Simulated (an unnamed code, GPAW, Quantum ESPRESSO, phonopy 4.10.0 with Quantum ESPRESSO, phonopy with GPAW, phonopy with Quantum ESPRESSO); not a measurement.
# GaAs: heat capacity C_V against temperature, fitted and tested on a withheld row

System: GaAs, 1 Ga and 1 As in the cell, space group F-43m. Cell as run: a = 3.961, b = 3.961, c = 3.961 Å, angles 60.0, 60.0, 60.0°, 2 atoms.

Method: DFT LDA, scalar-relativistic, plane waves, JTH PAW pseudopotentials (phonopy 4.10.0 with Quantum ESPRESSO 7.5). Settings shared by all rows: X LDA, P JTH PAW, cutoff 50 Ry, smearing width 0.002 Ry, 5×5×5 k-mesh, own relaxed cell on, 2×2×2 supercell, displacement 0.01 Å, n displaced cells 2. These are harmonic frequencies at zero temperature: anharmonic shifts and linewidths and thermal expansion are left out. The q mesh stands for a supercell only 7.9 Å across, so branches between the solved wavevectors are rough.

Harmonic thermodynamic functions per atom, summed by phonopy over a mesh off the zone centre; melting is ignored.

Computed values, one withheld:

```tsv
temperature (K)	heat capacity C_V (J/mol-atom/K)
0	0.00
50	6.93
100	14.51
200	21.21
300	?
400	23.90
500	24.27
600	24.47
700	24.60
800	24.68
900	24.73
1000	24.77
```

**Question.** What heat capacity C_V should the row at temperature = 300 K hold? Fit a suitable law to the other rows.

**Law.** At high temperature the harmonic heat capacity approaches 3R as C_V = 3R (1 − Θ²/20T² + b/T⁴), a parabola in 1/T², with Θ the second-moment Debye temperature. Only rows above 0.85 × 3R are used. In symbols, C_V = c0 + c1 w + c2 w², w = 10⁴/T², with heat capacity C_V in J/mol-atom/K.

**Fit.** Least squares on 8 rows gives c0 = 24.9445, c1 = -17.2727 and c2 = 9.3379.

```tsv
temperature (K)	w	computed	fit	computed − fit
200	0.25	21.21	21.210	0.000
400	0.0625	23.90	23.901	-0.001
500	0.04	24.27	24.269	0.001
600	0.027778	24.47	24.472	-0.002
700	0.020408	24.60	24.596	0.004
800	0.015625	24.68	24.677	0.003
900	0.012346	24.73	24.733	-0.003
1000	0.01	24.77	24.773	-0.003
```

The intercept, 24.94, stands against 3R = 24.94 J/(mol K). From the linear term, Θ = √(−20 × 10⁴ c1 / c0) = 372 K.

**Prediction.** At temperature = 300 K, w = 0.11111, so the law predicts 23.141 J/mol-atom/K. The computed value is 23.15 J/mol-atom/K, 0.009 above the prediction (under 0.1 % of it). The row lies between fitted rows, so this is an interpolation. The miss is 3.8 times the rms residual of the fit, 0.002.

Measured cost: 19 min on 4 threads of Intel Xeon Platinum 8559C (Emerald Rapids), shared host (Quantum ESPRESSO, forces on displaced supercells, LDA, GaAs, 2 atoms in the unit cell, k-mesh 5×5×5, supercell 2×2×2).

[Host names and launcher messages were left out of these logs when they were recorded.]

[Logs are printed without paths, hosts, clocks, repeated set-up lines and the standing remarks that a program may print on its own settings, such as how far it seeks lower states.]

[Hosts, paths, dates, database ids (printed as entryN), source tags and the programs' standing remarks are cut or masked in the printed files.]
